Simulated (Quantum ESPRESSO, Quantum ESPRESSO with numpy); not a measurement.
## Rb2Te: polar coupling, polarons and model mobilities

Wanted: Fröhlich constants, polaron energies and a first estimate of mobilities in Rb2Te. The cell was relaxed beforehand at this level; its volume lies 10.2 % under that of the starting entry.

Program: Quantum ESPRESSO 7.5. Level of theory: DFT LDA, scalar-relativistic, plane waves, GBRV ultrasoft pseudopotentials. Results are calculated unless marked as measured.

### 1. Starting point

The structure is cubic, space group Fm-3m (No. 225). Conventional cell: a = 8.261 Å, b = 8.261 Å, c = 8.261 Å, α = 90.00°, β = 90.00°, γ = 90.00°. Rb has 4 Te at 3.58 Å nearest. Nearest to Te lie 8 Rb at 3.58 Å. Farther neighbours and most contacts between anions are not listed.

### 2. Ground state

The self-consistent density of the unstrained cell, on which its band runs build.

Input file scf.in:

```
 &control
    calculation='scf',
    prefix='x',
    outdir='./tmp',
    pseudo_dir='./pseudo',
    tprnfor=.true.,
    tstress=.true.,
 /
 &system
    ibrav=0,
    nat=3,
    ntyp=2,
    ecutwfc=40.0,
    ecutrho=240.0,
    occupations='fixed',
    nbnd=14,
 /
 &electrons
    conv_thr=1.0d-12,
    mixing_beta=0.7,
    electron_maxstep=100,
 /
ATOMIC_SPECIES
 Rb     85.4678  Rb.upf
 Te    127.6000  Te.upf
CELL_PARAMETERS angstrom
     0.000000000    4.130512711    4.130512711
     4.130512711    0.000000000    4.130512711
     4.130512711    4.130512711    0.000000000
ATOMIC_POSITIONS crystal
 Rb     0.250000000   0.250000000   0.250000000
 Rb     0.750000000   0.750000000   0.750000000
 Te     0.000000000   0.000000000   0.000000000
K_POINTS automatic
 6 6 6 0 0 0
```

Command:

```bash
$ OMP_NUM_THREADS=1 mpirun -n 4 pw.x -nk 4 -in scf.in > scf.out
```

The program printed:

```text
Program PWSCF v.7.5

     This program is part of the open-source Quantum ESPRESSO suite
     for quantum simulation of materials; please cite
         "P. Giannozzi et al., J. Phys.:Condens. Matter 21 395502 (2009);
         "P. Giannozzi et al., J. Phys.:Condens. Matter 29 465901 (2017);
         "P. Giannozzi et al., J. Chem. Phys. 152 154105 (2020);
     in publications or presentations arising from this work. More details at

     Message from routine setup:
[...]
Total force =     0.000000     Total SCF correction =     0.000000

     Computing stress (Cartesian axis) and pressure

     negative rho (up, down):  1.261E-01 0.000E+00
          total   stress  (Ry/bohr**3)                   (kbar)     P=       -0.00
[...]
0.00000000  -0.00000003   0.00000000            0.00       -0.00        0.00
   0.00000000   0.00000000  -0.00000003            0.00        0.00       -0.00

     Writing all to output data dir ./tmp/x.save/ :
     XML data file, charge density, pseudopotentials, collected wavefunctions

   JOB DONE.
[key lines of the parts left out:]
!    total energy              =    -133.29194448 Ry
convergence has been achieved in  12 iterations
```

Run time: 7.6 s. Hardware: 4 MPI ranks of Arm Neoverse V2, shared host; peak memory 0.15 GiB; 30 s of CPU time.

Numbers from this step:

```yaml
free_energy: -1813.5293 eV
energy_per_atom: -604.5098 eV
volume_per_atom: 46.98 Å³
pressure: 0 GPa
gap_on_the_ground_state_mesh: 1.808 eV
```

At this level the gap is 1.81 eV on the k-mesh of the self-consistent run, which can miss the band edges.

### 3. Curvature at the band edges

Central differences along 13 directions give the curvature at each extremum. Two step lengths are used, which the caption names.

Input file bands.in:

```
 &control
  verbosity = 'high'
    calculation='bands',
    prefix='x',
    outdir='./tmp',
    pseudo_dir='./pseudo',
 /
 &system
  nbnd = 21
    ibrav=0,
    nat=3,
    ntyp=2,
    ecutwfc=40.0,
    ecutrho=240.0,
    occupations='fixed',
 /
 &electrons
  diago_full_acc = .true.
  diago_thr_init = 1.0d-9
    conv_thr=1.0d-12,
    mixing_beta=0.7,
    electron_maxstep=100,
 /
ATOMIC_SPECIES
 Rb     85.4678  Rb.upf
 Te    127.6000  Te.upf
CELL_PARAMETERS angstrom
     0.000000000    4.130512711    4.130512711
     4.130512711    0.000000000    4.130512711
     4.130512711    4.130512711    0.000000000
ATOMIC_POSITIONS crystal
 Rb     0.250000000   0.250000000   0.250000000
 Rb     0.750000000   0.750000000   0.750000000
 Te     0.000000000   0.000000000   0.000000000
K_POINTS crystal
 159
   0.000000000  0.000000000  0.000000000 1
   0.000000000  0.005259132  0.005259132 1
   0.005259132  0.000000000  0.005259132 1
   0.005259132  0.005259132  0.000000000 1
   0.003718768  0.003718768  0.007437536 1
  -0.003718768  0.003718768  0.000000000 1
   0.003718768  0.007437536  0.003718768 1
  -0.003718768  0.000000000  0.003718768 1
      [... 151 more points cut here ...]
```

Command:

```bash
$ OMP_NUM_THREADS=1 mpirun -n 4 pw.x -nk 4 -in bands.in > bands.out
```

The program printed:

```text
[banner, memory and clock lines left out]
Program PWSCF v.7.5

     Atomic positions and unit cell read from directory:
     ./tmp/x.save/

     Message from routine setup:
     using ibrav=0 with symmetry is DISCOURAGED, use correct ibrav instead

     G-vector sticks info

     bravais-lattice index     =            0
     lattice parameter (alat)  =      11.0387  a.u.
     unit-cell volume          =     951.1269 (a.u.)^3
     number of atoms/cell      =            3
     number of atomic types    =            2
     number of electrons       =        24.00
[...]
9.1488   9.1488   9.5582   9.5600   9.5600

          k =-0.0000 0.0074 0.0000 (  4015 PWs)   bands (ev):

[...]
9.1488   9.1488   9.5582   9.5600   9.5600

          k = 0.0000-0.0000 0.0074 (  4015 PWs)   bands (ev):

[...]
9.1488   9.1488   9.5582   9.5600   9.5600

     [... levels at further points cut ...]
          k =-0.6642-0.0429-0.0429 (  4071 PWs)   bands (ev):

   -23.5728 -23.5535  -8.1395  -7.9043  -7.9031  -7.5461  -7.5451  -7.5118
    -5.7280   1.7178   2.6213   2.6368   5.4578   6.5488   7.9001   8.3474
     8.8422   8.9421   9.4005   9.4234   9.5932

     XML data file, pseudopotentials, collected wavefunctions
```

Elapsed: 37 s, on 4 MPI ranks; peak memory 0.1 GiB.

This step gave:

* gap: 1.808 eV
* least direct gap at the extrema: 2.128 eV

Principal masses from central differences at 0.008 and 0.03 1/Å; none where several bands meet, where no mass tensor could be fitted or where the gap at the point is too small for a parabola; 0.04 and 0.08 1/Å away from Γ, extrapolated to zero step, since the plane-wave count jumps with k. Band extrema:

```tsv
band	point	k1	k2	k3	valleys in the zone	degeneracy	E - E_VBM (eV)	direct gap there (eV)	m1 (m_e)	m2 (m_e)	m3 (m_e)	DOS mass of one valley (m_e)	conductivity mass (m_e)	non-parabolicity (1/eV)
conduction	Γ	0	0	0	1	1	1.808	2.128	0.277	0.277	0.277	0.277	0.277	-
conduction	X	0	-0.5	-0.5	3	1	2.792	2.792	0.621	1.54	1.54	1.14	1.03	-
valence	X	0	-0.5	-0.5	3	2	0	2.792	-	-	-	-	-	-
```

The refined gap is 1.808 eV, within a few meV of the value on the ground-state mesh. Spin–orbit coupling is left out, and with these heavy atoms it can move the edges and change the masses.

### 4. Deformation potentials

Levels of different cells share no zero. Differences between bands need none; single edges are taken against the potential at the nuclei and a deep semicore band.

This step: DFT LDA, scalar-relativistic, plane waves, GBRV ultrasoft pseudopotentials (Quantum ESPRESSO with numpy post-processing).

Numbers from this step:

```
bulk modulus                            : 15.2 GPa
conduction volume potential             : -0.288 eV, from the deepest semicore band
valence volume potential                : 1.187 eV, from the deepest semicore band
C11                                     : 23.4 GPa
C12                                     : 11 GPa
C44                                     : 5.6 GPa
effective acoustic potentials           : 0.29 eV, electrons, as the scattering model takes them: the volume part, with a shear part where a uniaxial potential or b and d were obtained; below cubic symmetry the r.m.s. over the strain directions that were run, each counted once
volume deformation potential of the gap : -1.475 eV, dE_gap/dlnV
pressure coefficient of the gap         : 97 meV/GPa
```

Central differences at +-0.01; hydro per unit volume strain; trig: xy = yz = xz; mean over a degenerate set; potential at the nuclei: smooth potential under a Gaussian of 0.2 Å, mean over atoms; neither reference gives absolute potentials. Deformation, by row:

```tsv
strain	band	point	kx (Å⁻¹)	ky (Å⁻¹)	kz (Å⁻¹)	dE/d(strain), from the electrostatic potential at the nuclei (eV)	the same from the deepest semicore band (eV)	lowest branch less the mean (eV)	highest branch less the mean (eV)
hydro	conduction	Γ	0	0	0	-0.339	-0.288	-	-
hydro	valence	X	-0.761	0	0	1.136	1.187	0	0
zz	conduction	Γ	0	0	0	-0.339	-0.289	-	-
zz	valence	X	-0.761	0	0	0.754	0.805	-0.366	0.366
zz	valence	X	0	0	-0.761	1.904	1.954	0	0
trig	conduction	Γ	0	0	0	-0.01	-0.014	-	-
trig	valence	X	-0.761	0	0	-0.004	-0.008	-1.548	1.548
```

One per cent more volume, by uniform scaling, moves the gap of 1.81 eV by -15 meV.

### 5. Linear response at Γ

Polar scattering is set by the two dielectric constants and the longitudinal optical modes, which linear response at the zone centre gives.

This step: DFT LDA, scalar-relativistic, plane waves, GBRV ultrasoft pseudopotentials (Quantum ESPRESSO 7.5).

Input file ph.in:

```
phonons
 &inputph
    prefix='x',
    outdir='./tmp',
    fildyn='g.dyn',
    tr2_ph=1.0d-16,
    epsil=.true.,
 /
0.000000000 0.000000000 0.000000000
```

scf.in is that of step 2.

Command:

```bash
$ OMP_NUM_THREADS=1 mpirun -n 4 ph.x -nk 4 -in ph.in > ph.out
```

The program printed:

```text
[banner, memory and clock lines left out]
Program PHONON v.7.5

     ./tmp/x.save/

     IMPORTANT: XC functional enforced from input :
     Exchange-correlation= PZ
                           (   1   1   0   0   0   0   0)
     Any further DFT definition will be discarded
     Please, verify this is what you really want

     G-vector sticks info

     negative rho (up, down):  1.261E-01 0.000E+00
     Reading collected, re-writing distributed wavefunctions in ./tmp/

     Number and degeneracy of irreps per q-point
       N         xq(1)         xq(2)         xq(3)   N irreps
[...]
freq (    1) =      -0.181977 [THz] =      -6.070115 [cm-1]
     freq (    2) =      -0.181977 [THz] =      -6.070115 [cm-1]
     freq (    3) =      -0.181977 [THz] =      -6.070115 [cm-1]
[...]
freq (    8) =       2.723907 [THz] =      90.859767 [cm-1]
     freq (    9) =       2.723907 [THz] =      90.859767 [cm-1]
 **************************************************************************

     Mode symmetry, O_h (m-3m)  point group:

     freq (   1-   3) =         -6.1  [cm-1]   --> T_1u G_15  G_4- I
     freq (   4-   6) =         75.8  [cm-1]   --> T_2g G_25' G_5+ R
     freq (   7-   9) =         90.9  [cm-1]   --> T_1u G_15  G_4- I
```

Wall time 2.7 min (4 MPI ranks); peak memory 0.21 GiB.

ε∞:

```
3.62 0.00 0.00
0.00 3.62 0.00
0.00 0.00 3.62
```

Born charge (rows field, columns displacement), before the sum rule (e), principal values of the symmetric part by kind of site:

```tsv
atom	atoms with these values	low	middle	high	mean
Rb1	2	0.94	0.94	0.94	0.94
Te3	1	-1.88	-1.88	-1.88	-1.88
```

In full for Te3:

```
-1.88  0.00  0.00
 0.00 -1.88  0.00
 0.00  0.00 -1.88
```

Normalised displacements of the dynamical-matrix file; no sum rule. The modes at Γ (shares of kinetic energy by element, %) (negative means imaginary):

```tsv
mode	frequency (cm⁻¹)	symmetry	Rb %	Te %
1	-6.1	T_1u G_15 G_4- I	57	43
2	-6.1	T_1u G_15 G_4- I	57	43
3	-6.1	T_1u G_15 G_4- I	57	43
4	75.8	T_2g G_25' G_5+ R	100	0
5	75.8	T_2g G_25' G_5+ R	100	0
6	75.8	T_2g G_25' G_5+ R	100	0
7	90.9	T_1u G_15 G_4- I	43	57
8	90.9	T_1u G_15 G_4- I	43	57
9	90.9	T_1u G_15 G_4- I	43	57
```

Displacements in mode 6 (75.8 cm⁻¹), the largest set to 1:
```
Rb1  1.00  0.81 -0.36
Rb2 -1.00 -0.81  0.36
Te3  0.00  0.00  0.00
```

Displacements in mode 7 (90.9 cm⁻¹), the largest set to 1:
```
Rb1 -0.02  0.03 -0.74
Rb2 -0.02  0.03 -0.74
Te3  0.03 -0.04  1.00
```

The ε∞ is isotropic, 3.62. Mean Born charge (rows field, columns displacement), before the sum rule: Rb1 0.94, Te3 -1.88 e.

### 6. Modes, infrared intensities and the static constant

The dynamical matrix is diagonalised with the sum rule, and the modes' dipoles give the ionic part of the static constant.

Input file dynmat.in:

```
 &input
    fildyn='g.dyn',
    asr='simple',
    fileig='dynmat.eig',
    lperm=.true.,
 /
```

Command:

```bash
$ dynmat.x -in dynmat.in > dynmat.out
```

The program printed:

```text
[banner, memory and clock lines left out]
Program DYNMAT v.7.5

     Reading Dynamical Matrix from file g.dyn
     ...Force constants read
     ...epsilon and Z* read
     A direction for q was not specified:TO-LO splitting will be absent

     Polarizability (A^3 units)
     multiply by 0.533676 for Clausius-Mossotti correction
        29.401091   -0.000000   -0.000000
        -0.000000   29.401091   -0.000000
        -0.000000   -0.000000   29.401091

     IR activities are in (D/A)^2/amu units

# mode   [cm-1]    [THz]      IR
    1     -0.00   -0.0000    0.0000
[...]
... with zone-center polar mode contributions
[...]
-0.000000    5.668959    0.000000
         0.000000    0.000000    5.668959

0    -0.240705   0.000000   )
 ( -0.017952   0.000000    -0.453070   0.000000    -0.240705   0.000000   )
 (  0.024048   0.000000     0.606942   0.000000     0.322453   0.000000   )
     freq (    9) =       2.729178 [THz] =      91.035567 [cm-1]
 (  0.009735   0.000000     0.240508   0.000000    -0.453425   0.000000   )
 (  0.009735   0.000000     0.240508   0.000000    -0.453425   0.000000   )
 ( -0.013042   0.000000    -0.322189   0.000000     0.607418   0.000000   )
 **************************************************************************
```

Elapsed: 0.47 s, on 1 thread; peak memory 0.16 GiB.

Unit eigenvectors of the mass-weighted matrix after the sum rule; no LO-TO term. Modes at Γ, with each element's share of the kinetic energy:

```tsv
mode	frequency (cm⁻¹)	symmetry	Rb %	Te %
1	0.0	T_1u G_15 G_4- I	57	43
2	0.0	T_1u G_15 G_4- I	57	43
3	0.0	T_1u G_15 G_4- I	57	43
4	76.1	T_2g G_25' G_5+ R	100	0
5	76.1	T_2g G_25' G_5+ R	100	0
6	76.1	T_2g G_25' G_5+ R	100	0
7	91.0	T_1u G_15 G_4- I	43	57
8	91.0	T_1u G_15 G_4- I	43	57
9	91.0	T_1u G_15 G_4- I	43	57
```

Each mode apart, no LO-TO term. Lines of the infrared spectrum (strongest = 100):

```tsv
position (cm⁻¹)	lines merged	label	IR intensity, relative
76	3	T_2g G_25' G_5+ R	0.0
91	3	T_1u G_15 G_4- I	100
```

ε₀ (ions relaxed, fixed cell):

```
5.67 0.00 0.00
0.00 5.67 0.00
0.00 0.00 5.67
```

The highest mode in this list at Γ, 91.0 cm⁻¹, has its largest share on Te (57 % of the kinetic energy). The strongest infrared line lies at 91 cm⁻¹ (T_1u G_15 G_4- I).

### 7. Zone-centre modes with the field of longitudinal waves

Input file dynmat.in:

```
 &input
    fildyn='g.dyn',
    asr='simple',
    fileig='dynmat.eig',
    q(1)=1.0,
    q(2)=0.0,
    q(3)=0.0,
 /
```

Command:

```bash
$ dynmat.x -in dynmat.in > dynmat.out
```

The program printed:

```text
[banner, memory and clock lines left out]
Program DYNMAT v.7.5

     Reading Dynamical Matrix from file g.dyn
     ...Force constants read
     ...epsilon and Z* read

     Polarizability (A^3 units)
     multiply by 0.533676 for Clausius-Mossotti correction
        29.401091   -0.000000   -0.000000
        -0.000000   29.401091   -0.000000
        -0.000000   -0.000000   29.401091

     IR activities are in (D/A)^2/amu units

# mode   [cm-1]    [THz]      IR
    1     -0.00   -0.0000    0.0000
    2      0.00    0.0000    0.0000
    3      0.00    0.0000    0.0000
[...]
freq (    7) =       2.729178 [THz] =      91.035567 [cm-1]
 (  0.000000   0.000000     0.496107   0.000000    -0.131954   0.000000   )
 (  0.000000   0.000000     0.496107   0.000000    -0.131954   0.000000   )
 ( -0.000000   0.000000    -0.664595   0.000000     0.176768   0.000000   )
     freq (    8) =       2.729178 [THz] =      91.035567 [cm-1]
[...]
freq (    9) =       3.414648 [THz] =     113.900389 [cm-1]
[...]
( -0.513355   0.000000     0.000000   0.000000    -0.000000   0.000000   )
 (  0.687701   0.000000     0.000000   0.000000     0.000000   0.000000   )
 **************************************************************************
```

Run time: 0.47 s. Hardware: 1 thread; peak memory 0.16 GiB.

### 8. Polaron and mobility models

The masses and dielectric data now enter closed formulas: Feynman's polaron for polar coupling.

This step: DFT LDA, scalar-relativistic, plane waves, GBRV ultrasoft pseudopotentials (Quantum ESPRESSO with numpy post-processing).

This step gave:

| Quantity | Value |
| --- | --- |
| electron hydrogenic level | 117 meV, effective-mass donor or acceptor, conductivity mass and static constant |
| electron bohr radius | 10.8 Å |

Isotropic Froehlich model, one effective LO mode; binding, v, w, mass and radius near 0 K, while the mobility takes v and w at 300 K. Polarons, by row:

```tsv
carrier	Froehlich alpha	alpha hw (meV)	Feynman binding energy (meV)	v	w	model mass v²/w² (band masses)	radius (Å)	Hellwarth mobility at 300 K (cm²/Vs)
electron	1.63	23	23.6	3.14	2.73	1.33	61.3	77.8
hole	7	98.9	116	5.91	1.56	14.4	5.36	0.345
```

Polar modes alone. Electron mobility, Hellwarth polaron against temperature:

```tsv
temperature (K)	electron mobility, Hellwarth polaron (cm²/Vs)
100	182
150	122
200	99
300	77.8
400	67.1
500	60.2
700	51.5
```

Polar modes alone. Table of hole mobility, Hellwarth polaron by temperature:

```tsv
temperature (K)	hole mobility, Hellwarth polaron (cm²/Vs)
100	0.481
150	0.359
200	0.342
300	0.345
400	0.348
500	0.348
700	0.341
```

Formulas: α = (e²/4πε₀ħ)(1/ε∞ − 1/ε₀)√(m/2ħω) with the density-of-states mass of one valley; Feynman's variational v and w at temperature (Ōsaka), with Hellwarth's mobility on the conductivity mass; acoustic rate ∝ D² kT g(E)/C; Brooks–Herring impurities; elastic rates added at each energy, and the polar term solved with its in-scattering on Rode's ladder of energies E ± ħω; hydrogenic level 13.6 eV · m/ε₀² on the conductivity mass.

The models took:

| Quantity | Value |
| --- | --- |
| masses from | DFT LDA, scalar-relativistic, plane waves, GBRV ultrasoft pseudopotentials  |
| coupling from | DFT LDA, scalar-relativistic, plane waves, GBRV ultrasoft pseudopotentials  |
| ε∞ | 3.621  |
| ε static | 5.669  |
| LO energy | 14.12 meV, effective (Hellwarth-Biaggio B) |
| longitudinal modulus | 23 GPa |
| potential reference | deepest semicore band  |
| electron DOS mass | 0.277 m_e, one valley and band |
| electron conductivity mass | 0.277 m_e |
| electron valleys or bands | 1  |
| hole DOS mass | 5.12 m_e, one valley and band |
| hole conductivity mass | 5.3 m_e |
| hole valleys or bands | 6  |

### 9. Summary of results

```yaml
electron_polaron: α = 1.63, binding 23.6 meV, Hellwarth mobility (polar modes) 77.8 cm²/Vs at 300 K
hole_polaron: α = 7, binding 116 meV, Hellwarth mobility (polar modes) 0.345 cm²/Vs at 300 K
electron_hydrogenic_level: 117 meV, effective-mass donor or acceptor, conductivity mass and static constant
electron_bohr_radius: 10.8 Å
```

What this shows: The electron couples with intermediate strength, and forms a large polaron of raised mass. The hole couples strongly (α over 6): the continuum model fails near the lattice spacing, and a small polaron is likely. No relaxation-time mobility is given for the electron: the acoustic potential that the model takes is near zero in the volume part and holds no shear part. No relaxation-time mobility is given for the hole: its polar coupling is too strong for a scattering picture. The continuum model cannot tell whether a carrier traps itself on a few atoms, as holes do in many halides and oxides. These are closed-form models on parabolic, isotropic bands, good for trends. They leave out intervalley, optical deformation and piezoelectric scattering, so where polar coupling is weak the mobilities can be several times too high, for holes up to ten times. Semilocal functionals usually give gaps that are too small, and light masses that are too light along with them. Spin–orbit coupling is left out, which can shift and split bands of the heavier elements.

[Launcher and loader lines and one remark on files are left out of these logs.]

[Logs are printed without paths, hosts, clocks, repeated set-up lines and the standing remarks that a program may print on its own settings, such as how far it seeks lower states.]

[Hosts, paths, dates, database ids (printed as entryN), source tags and the programs' standing remarks are cut or masked in the printed files.]
